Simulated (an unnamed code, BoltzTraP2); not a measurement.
# How the level of theory moves the band edges of GaAs

Which level of theory is worth its cost for the band edges of GaAs?

Calculated with the unnamed code; DFT PBEsol, scalar-relativistic, plane waves, PAW, in the first sound run; inputs show where later runs differ.

**Measured values to reproduce.**

For GaAs, zincblende (semi-insulating GaAs(001) reference substrate, 300 K), “Evidence of valence band perturbations in GaAsN/GaAs(001): A combined variable-angle spectroscopic ellipsometry and modulated photoreflectance investigation” (2008, arxiv:0805.2212) gives, by modulated photoreflectance, low-field lineshape fit: band gap (direct gap E0 at Gamma from PR) 1.418 ± 0.005 eV.

### 1. The starting structure

The structure is cubic, space group F-43m (No. 216). Conventional cell: a = 5.654 Å, b = 5.654 Å, c = 5.654 Å, α = 90.00°, β = 90.00°, γ = 90.00°. Ga has 4 As at 2.45 Å nearest. Nearest to As lie 4 Ga at 2.45 Å. Farther neighbours are not listed.

### 2. Run at the given cell

The cell keeps its given size, so that the results do not carry the functional's error in volume. Symmetry or small forces leave the ions in place.

Input file input.yaml:

```yaml
crystal:
  lattice:
    - [0.0, 2.82685, 2.82685]
    - [2.82685, 0.0, 2.82685]
    - [2.82685, 2.82685, 0.0]
  atoms:
    - { symbol: Ga, position: [0.0, 0.0, 0.0] }
    - { symbol: As, position: [0.75, 0.75, 0.75] }
kpoints:
  mp_grid: { grid: [12, 12, 12] }
hamiltonian:
  xc: pbesol
scf:
  occupations: { method: gaussian, width: 0.02 }
output:
  forces: true
  stress: true
  eigenvalues: true
  populations: true
  write_density: true
  write_potential: true
  elf: true
  volumetric_format: npy
```

Launch:

```sh
dft run input.yaml --threads 4 --pin off --max-ram 9216MiB --backend cpu --events-out ev --progress --plain --runs-dir out
```

Numbers of over 12 decimals in the logs are rounded to 6 here.

Log:

```text
Engine: dft, x86_64-unknown-linux-gnu
Pseudopotentials: kind: paw
Pseudopotential: Ga, paw, valence charge 13, recommended cutoff 420 eV (normal), Ga.paw
Pseudopotential: As, paw, valence charge 15, recommended cutoff 420 eV (normal), As.paw
Functional definition: PBEsol
  exchange = pbesol_x
  correlation = pbesol_c
Crystal: 2 atoms, lattice volume = 45.179 Å³
[...]
k-point 1: bands = [... 10 lower, -4.6211, 6.8108, 7.9347, 7.9347, 9.3555, 11.8927, 11.9200, 11.9200]
  k-point 2: bands = [... 10 lower, -4.3816, 5.3118, 7.6663, 7.6663, 9.6256, 12.2987, 12.2987, 12.6661]
  k-point 71: bands = [... 10 lower, -2.1335, 1.4031, 4.4817, 4.6736, 12.6439, 12.6799, 13.3959, 14.0023]
--- Löwdin populations: 2 sites ---
  site symbol       q [e]
     0     Ga     12.9612
     1     As     14.9990
  spilling = 0.001420 (of n_electrons = 28.000000)
[key lines of the parts left out:]
SCF converged after 6 iterations
Free energy (F): -8556.859830 eV
Fermi energy:    8.270582 eV
P = ⅓ Tr σ = 0.2069 GPa (2.069 kbar)
```

Wall time 1.9 s (4 threads of Intel Xeon Platinum 8488C (Sapphire Rapids), shared host); peak memory 0.48 GiB.

This step gave:

```yaml
free_energy: -8556.8598 eV
pressure: 0.2069 GPa
energy_per_atom: -4278.4299 eV
volume_per_atom: 22.59 Å³
vbm_k: 0, 0, 0
cbm_k: 0, 0, 0
gap_on_the_ground_state_mesh: 0.4422 eV
direct_gap_on_the_ground_state_mesh: 0.4422 eV
```

At this level the gap is 0.44 eV on the k-mesh of the self-consistent run, which can miss the band edges.

### 3. Curvature at the band edges

Central differences along 13 directions give the curvature at each extremum. Two step lengths are used, which the caption names.

input.yaml, the sections that differ from step 2:

```yaml
scf:
  occupations: { method: gaussian, width: 0.01 }
  n_extra_bands: 8
output:
  eigenvalues: true
  eigenstates:
    kpoints:
      - [0.0, 0.0, 0.0]
      - [0.0, 0.003599257, 0.003599257]
      - [0.003599257, 0.0, 0.003599257]
      - [0.003599257, 0.003599257, 0.0]
      - [0.002545059, 0.002545059, 0.005090118]
      - [-0.002545059, 0.002545059, 0.0]
      - [0.002545059, 0.005090118, 0.002545059]
      - [-0.002545059, 0.0, 0.002545059]
      [... 204 more points cut here ...]
checkpoint:
  read: start.run
  write: ck
  compress: false
  write_wavefunctions: false
  write_every: 100000
# crystal, kpoints, hamiltonian: as in step 2
```

Log:

```text
Warning: checkpoint.read: basis.xc_grid differs: saved 2, current 1 (points along each axis for each point of the dense box; where the key is left out runs that use forces, runs that use the stress, dielectric runs by a finite field, finite-displacement phonons, runs of phonons.displacement_patterns under a GGA or a meta-GGA, phonons by method: dfpt, dielectric runs by the response, runs on support functions, runs on [...]
[...]
--- Band table (eV; the first three rows and the last of 72) ---
  k-point 0: bands = [... 10 lower, -4.7034, 8.0489, 8.0489, 8.0489, 8.4912, 11.7504, 11.7504, 11.7504, ... 4 higher]
  k-point 1: bands = [... 10 lower, -4.6211, 6.8108, 7.9347, 7.9347, 9.3555, 11.8926, 11.9200, 11.9200, ... 4 higher]
  k-point 2: bands = [... 10 lower, -4.3817, 5.3118, 7.6663, 7.6663, 9.6256, 12.2987, 12.2987, 12.6660, ... 4 higher]
  k-point 71: bands = [... 10 lower, -2.1335, 1.4031, 4.4817, 4.6736, 12.6438, 12.6799, 13.3959, 14.0022, ... 4 higher]
[key lines of the parts left out:]
SCF converged after 3 iterations
Free energy (F): -8556.859828 eV
Fermi energy:    8.270182 eV
```

The job ended after 4.4 s (4 threads; peak memory 0.47 GiB; 16 s of CPU time).

Numbers from this step:

```yaml
gap: 0.4422 eV
least_direct_gap_at_the_extrema: 0.4422 eV
```

Principal masses from central differences at 0.008 and 0.03 1/Å; none where several bands meet, where no mass tensor could be fitted or where the gap at the point is too small for a parabola. Band extrema:

| band | point | k1 | k2 | k3 | valleys in the zone | degeneracy | E - E_VBM (eV) | direct gap there (eV) | m1 (m_e) | m2 (m_e) | m3 (m_e) | DOS mass of one valley (m_e) | conductivity mass (m_e) | non-parabolicity (1/eV) |
| --- | --- | --- | --- | --- | --- | --- | --- | --- | --- | --- | --- | --- | --- | --- |
| conduction | Γ | 0 | 0 | 0 | 1 | 1 | 0.4422 | 0.4422 | 0.0262 | 0.0262 | 0.0262 | 0.0262 | 0.0262 | 2.2 |
| conduction | L | 0 | 0 | -0.5 | 4 | 1 | 0.9293 | 2.075 | 0.0992 | 0.0992 | 1.72 | 0.257 | 0.145 | 0.47 |
| conduction | Γ-X 0.86 | 0 | 0.4304 | 0.4304 | 6 | 1 | 1.318 | 3.929 | 0.214 | 0.214 | 1.13 | 0.373 | 0.294 | - |
| valence | Γ | 0 | 0 | 0 | 1 | 3 | 0 | 0.4422 | - | - | - | - | - | - |

The refined gap is 0.442 eV, within a few meV of the value on the ground-state mesh. The valence top is threefold here, which spin–orbit coupling would split.

### 4. Self-consistent run, LDA

This step: DFT LDA, scalar-relativistic, plane waves, PAW (unnamed code).

input.yaml, the sections that differ from step 3:

```yaml
hamiltonian:
  xc: lda
scf:
  occupations: { method: gaussian, width: 0.01 }
output:
  forces: true
  stress: true
  eigenvalues: true
  populations: true
# crystal, kpoints: as in step 3
# checkpoint: removed
```

Log:

```text
[...]
Crystal: 2 atoms, lattice volume = 45.179 Å³
Basis set: ecut = 420 eV, 893 PW (Γ)
Bands: 18, of which v1, the nominal top of the filled ones, is band 14 counted from 1 (13 counted from 0)
Symmetry: 24 space group operations
[...]
k-points: 72 of 1728 (time reversal used)
[...]
k-point 1: bands = [... 10 lower, -4.8321, 6.5788, 7.7549, 7.7549, 9.0736, 11.6924, 11.7259, 11.7259]
  k-point 2: bands = [... 10 lower, -4.5944, 5.0875, 7.4870, 7.4870, 9.3547, 12.1036, 12.1036, 12.4426]
  k-point 71: bands = [... 10 lower, -2.3662, 1.1830, 4.3144, 4.5048, 12.4038, 12.5063, 13.1695, 13.8248]
--- Löwdin populations: 2 sites ---
  site symbol       q [e]
     0     Ga     12.9685
     1     As     14.9915
  spilling = 0.001430 (of n_electrons = 28.000000)
[key lines of the parts left out:]
SCF converged after 6 iterations
Free energy (F): -8481.290361 eV
Fermi energy:    8.011633 eV
P = ⅓ Tr σ = -1.8766 GPa (-18.766 kbar)
```

Wall time 1.8 s (4 threads); peak memory 0.46 GiB; 6.1 s of CPU time.

This step gave:

- free energy: -8481.2904 eV
- pressure: -1.877 GPa
- energy per atom: -4240.6452 eV
- gap on the ground-state mesh: 0.2848 eV
- direct gap on the ground-state mesh: 0.2848 eV

Between step 2 and this run (LDA and smearing width 0.01 eV) the value for the gap on the ground-state mesh moves from 0.442 eV to 0.285 eV.

### 5. Curvature at the band edges, LDA

input.yaml, the sections that differ from step 4:

```yaml
scf:
  occupations: { method: gaussian, width: 0.01 }
  n_extra_bands: 8
output:
  eigenvalues: true
  eigenstates:
    kpoints:
      - [0.0, 0.0, 0.0]
      - [0.0, 0.003599257, 0.003599257]
      - [0.003599257, 0.0, 0.003599257]
      - [0.003599257, 0.003599257, 0.0]
      - [0.002545059, 0.002545059, 0.005090118]
      - [-0.002545059, 0.002545059, 0.0]
      - [0.002545059, 0.005090118, 0.002545059]
      - [-0.002545059, 0.0, 0.002545059]
      [... 151 more points cut here ...]
checkpoint:
  read: start.run
  write: ck
  compress: false
  write_wavefunctions: false
  write_every: 100000
# crystal, kpoints, hamiltonian: as in step 4
```

Log:

```text
[...]
Crystal: 2 atoms, lattice volume = 45.179 Å³
Basis set: ecut = 420 eV, 893 PW (Γ)
Bands: 22, of which v1, the nominal top of the filled ones, is band 14 counted from 1 (13 counted from 0)
Symmetry: 24 space group operations
[...]
k-points: 72 of 1728 (time reversal used)
[...]
--- Band table (eV; the first three rows and the last of 72) ---
  k-point 0: bands = [... 10 lower, -4.9137, 7.8690, 7.8690, 7.8690, 8.1538, 11.5571, 11.5571, 11.5571, ... 4 higher]
  k-point 1: bands = [... 10 lower, -4.8321, 6.5788, 7.7549, 7.7549, 9.0736, 11.6924, 11.7259, 11.7259, ... 4 higher]
  k-point 2: bands = [... 10 lower, -4.5944, 5.0875, 7.4870, 7.4870, 9.3547, 12.1036, 12.1036, 12.4426, ... 4 higher]
  k-point 71: bands = [... 10 lower, -2.3662, 1.1830, 4.3144, 4.5048, 12.4038, 12.5063, 13.1695, 13.8248, ... 4 higher]
[key lines of the parts left out:]
SCF converged after 3 iterations
Free energy (F): -8481.290361 eV
Fermi energy:    8.011621 eV
```

It took 3.6 s on 4 threads; peak memory 0.46 GiB; 13 s of CPU time.

Numbers from this step:

| Item | Value |
| --- | --- |
| gap | 0.2848 eV |
| least direct gap at the extrema | 0.2848 eV |

Principal masses from central differences at 0.008 and 0.03 1/Å; none where several bands meet, where no mass tensor could be fitted or where the gap at the point is too small for a parabola. Band extrema:

| band | point | k1 | k2 | k3 | valleys in the zone | degeneracy | E - E_VBM (eV) | direct gap there (eV) | m1 (m_e) | m2 (m_e) | m3 (m_e) | DOS mass of one valley (m_e) | conductivity mass (m_e) | non-parabolicity (1/eV) |
| --- | --- | --- | --- | --- | --- | --- | --- | --- | --- | --- | --- | --- | --- | --- |
| conduction | Γ | 0 | 0 | 0 | 1 | 1 | 0.2848 | 0.2848 | 0.0175 | 0.0175 | 0.0175 | 0.0175 | 0.0175 | 3.2 |
| conduction | L | 0 | 0 | -0.5 | 4 | 1 | 0.8478 | 1.991 | 0.0965 | 0.0965 | 1.72 | 0.252 | 0.141 | 0.48 |
| valence | Γ | 0 | 0 | 0 | 1 | 3 | 0 | 0.2848 | - | - | - | - | - | - |

The gap goes from 0.44 eV at the first level to 0.28 eV.

### 6. Self-consistent run, PBE

The same cell under PBE, so that only the level of theory changes.

This step: DFT PBE, scalar-relativistic, plane waves, PAW (unnamed code).

input.yaml, the sections that differ from step 5:

```yaml
hamiltonian:
  xc: pbe
scf:
  occupations: { method: gaussian, width: 0.01 }
output:
  forces: true
  stress: true
  eigenvalues: true
  populations: true
# crystal, kpoints: as in step 5
# checkpoint: removed
```

Log:

```text
[...]
Crystal: 2 atoms, lattice volume = 45.179 Å³
Basis set: ecut = 420 eV, 893 PW (Γ), exchange–correlation on 54×54×54 points (8 copies of the dense FFT grid, shifted against one another)
Bands: 18, of which v1, the nominal top of the filled ones, is band 14 counted from 1 (13 counted from 0)
Symmetry: 24 space group operations
[...]
k-points: 72 of 1728 (time reversal used)
[...]
k-point 1: bands = [... 10 lower, -4.4635, 6.9699, 8.0687, 8.0687, 9.5396, 12.0775, 12.0915, 12.0915]
  k-point 2: bands = [... 10 lower, -4.2249, 5.4731, 7.8023, 7.8023, 9.8178, 12.4692, 12.4692, 12.8681]
  k-point 71: bands = [... 10 lower, -1.9881, 1.5596, 4.6518, 4.8451, 12.8057, 12.9067, 13.5990, 14.2322]
--- Löwdin populations: 2 sites ---
  site symbol       q [e]
     0     Ga     12.9476
     1     As     15.0112
  spilling = 0.001472 (of n_electrons = 28.000000)
[key lines of the parts left out:]
SCF converged after 6 iterations
Free energy (F): -8639.838692 eV
Fermi energy:    8.440153 eV
P = ⅓ Tr σ = 3.2937 GPa (32.937 kbar)
```

The job ended after 2.1 s (4 threads; peak memory 0.47 GiB).

Numbers from this step:

```
free energy                         : -8639.8387 eV
pressure                            : 3.294 GPa
energy per atom                     : -4319.9193 eV
gap on the ground-state mesh        : 0.5163 eV
direct gap on the ground-state mesh : 0.5163 eV
```

Against step 4 (now PBE), the gap on the ground-state mesh goes from 0.285 to 0.516 eV.

### 7. Curvature at the band edges, PBE

The geometry of step 3 again, with the functional changed.

input.yaml, the sections that differ from step 6:

```yaml
scf:
  occupations: { method: gaussian, width: 0.01 }
  n_extra_bands: 8
output:
  eigenvalues: true
  eigenstates:
    kpoints:
      - [0.0, 0.0, 0.0]
      - [0.0, 0.003599257, 0.003599257]
      - [0.003599257, 0.0, 0.003599257]
      - [0.003599257, 0.003599257, 0.0]
      - [0.002545059, 0.002545059, 0.005090118]
      - [-0.002545059, 0.002545059, 0.0]
      - [0.002545059, 0.005090118, 0.002545059]
      - [-0.002545059, 0.0, 0.002545059]
      [... 204 more points cut here ...]
checkpoint:
  read: start.run
  write: ck
  compress: false
  write_wavefunctions: false
  write_every: 100000
# crystal, kpoints, hamiltonian: as in step 6
```

Total energies of two functionals don't compare.

Log:

```text
[...]
Crystal: 2 atoms, lattice volume = 45.179 Å³
Basis set: ecut = 420 eV, 893 PW (Γ)
Bands: 22, of which v1, the nominal top of the filled ones, is band 14 counted from 1 (13 counted from 0)
Symmetry: 24 space group operations
[...]
k-points: 72 of 1728 (time reversal used)
[...]
--- Band table (eV; the first three rows and the last of 72) ---
  k-point 0: bands = [... 10 lower, -4.5456, 8.1818, 8.1818, 8.1818, 8.6981, 11.9228, 11.9228, 11.9228, ... 4 higher]
  k-point 1: bands = [... 10 lower, -4.4636, 6.9698, 8.0686, 8.0686, 9.5396, 12.0775, 12.0914, 12.0914, ... 4 higher]
  k-point 2: bands = [... 10 lower, -4.2250, 5.4730, 7.8022, 7.8022, 9.8177, 12.4692, 12.4692, 12.8680, ... 4 higher]
  k-point 71: bands = [... 10 lower, -1.9882, 1.5596, 4.6517, 4.8450, 12.8056, 12.9066, 13.5989, 14.2321, ... 4 higher]
[key lines of the parts left out:]
SCF converged after 3 iterations
Free energy (F): -8639.838688 eV
Fermi energy:    8.440061 eV
```

Elapsed: 4.7 s, on 4 threads; peak memory 0.44 GiB; 18 s of CPU time.

Numbers from this step:

```
gap                             : 0.5163 eV
least direct gap at the extrema : 0.5163 eV
```

Principal masses from central differences at 0.008 and 0.03 1/Å; none where several bands meet, where no mass tensor could be fitted or where the gap at the point is too small for a parabola. Band extrema:

| band | point | k1 | k2 | k3 | valleys in the zone | degeneracy | E - E_VBM (eV) | direct gap there (eV) | m1 (m_e) | m2 (m_e) | m3 (m_e) | DOS mass of one valley (m_e) | conductivity mass (m_e) | non-parabolicity (1/eV) |
| --- | --- | --- | --- | --- | --- | --- | --- | --- | --- | --- | --- | --- | --- | --- |
| conduction | Γ | 0 | 0 | 0 | 1 | 1 | 0.5163 | 0.5163 | 0.0304 | 0.0304 | 0.0304 | 0.0304 | 0.0304 | 1.9 |
| conduction | L | 0 | 0 | -0.5 | 4 | 1 | 1.004 | 2.144 | 0.103 | 0.103 | 1.74 | 0.263 | 0.149 | 0.46 |
| conduction | Γ-X 0.85 | 0 | 0.4265 | 0.4265 | 6 | 1 | 1.421 | 4.005 | 0.217 | 0.217 | 1.07 | 0.369 | 0.295 | - |
| valence | Γ | 0 | 0 | 0 | 1 | 3 | 0 | 0.5163 | - | - | - | - | - | - |

The gap goes from 0.44 eV at the first level to 0.52 eV.

### 8. Ground state, r2SCAN

The same cell under r2SCAN, with the cutoff that its files recommend.

This step: DFT r2SCAN, scalar-relativistic, plane waves, PAW (unnamed code).

input.yaml, the sections that differ from step 7:

```yaml
hamiltonian:
  xc: r2scan
scf:
  occupations: { method: gaussian, width: 0.01 }
output:
  forces: true
  stress: true
  eigenvalues: true
  populations: true
# crystal, kpoints: as in step 7
# checkpoint: removed
```

Log:

```text
[...]
Crystal: 2 atoms, lattice volume = 45.179 Å³
Basis set: ecut = 500 eV, 1139 PW (Γ), exchange–correlation on 120×120×120 points (64 copies of the dense FFT grid, shifted against one another)
Bands: 18, of which v1, the nominal top of the filled ones, is band 14 counted from 1 (13 counted from 0)
Symmetry: 24 space group operations
[...]
k-point 1: bands = [... 10 lower, -5.1856, 6.8080, 7.8201, 7.8201, 9.6930, 12.1621, 12.1621, 12.1706]
  k-point 2: bands = [... 10 lower, -4.9341, 5.2457, 7.5449, 7.5449, 9.9643, 12.5562, 12.5562, 13.0482]
  k-point 71: bands = [... 10 lower, -2.5849, 1.1488, 4.2944, 4.5028, 12.9704, 13.0075, 13.8557, 14.4300]
--- Löwdin populations: 2 sites ---
  site symbol       q [e]
     0     Ga     12.9079
     1     As     15.0483
  spilling = 0.001565 (of n_electrons = 28.000000)
[key lines of the parts left out:]
SCF converged after 6 iterations
Free energy (F): -8655.757430 eV
Fermi energy:    8.444411 eV
P = ⅓ Tr σ = 0.5145 GPa (5.145 kbar)
```

Run time: 3.6 s. Hardware: 4 threads; peak memory 0.6 GiB.

This step gave:

| Item | Value |
| --- | --- |
| free energy | -8655.7574 eV |
| pressure | 0.5145 GPa |
| energy per atom | -4327.8787 eV |
| gap on the ground-state mesh | 1.016 eV |
| direct gap on the ground-state mesh | 1.016 eV |

Against step 6 (now r2SCAN and cutoff 500 eV), the gap on the ground-state mesh goes from 0.516 to 1.02 eV and the pressure goes from 3.29 GPa to 0.515 GPa. The first move goes the expected way: in the generalised Kohn-Sham scheme the meta-GGA's τ-dependent potential widens gaps.

[end of part 1 of 2]

[Launcher and loader lines and one remark on files are left out of these logs.]

[Logs are printed without paths, hosts, clocks, repeated set-up lines and the standing remarks that a program may print on its own settings, such as how far it seeks lower states.]

[Hosts, paths, dates, database ids (printed as entryN), source tags and the programs' standing remarks are cut or masked in the printed files.]
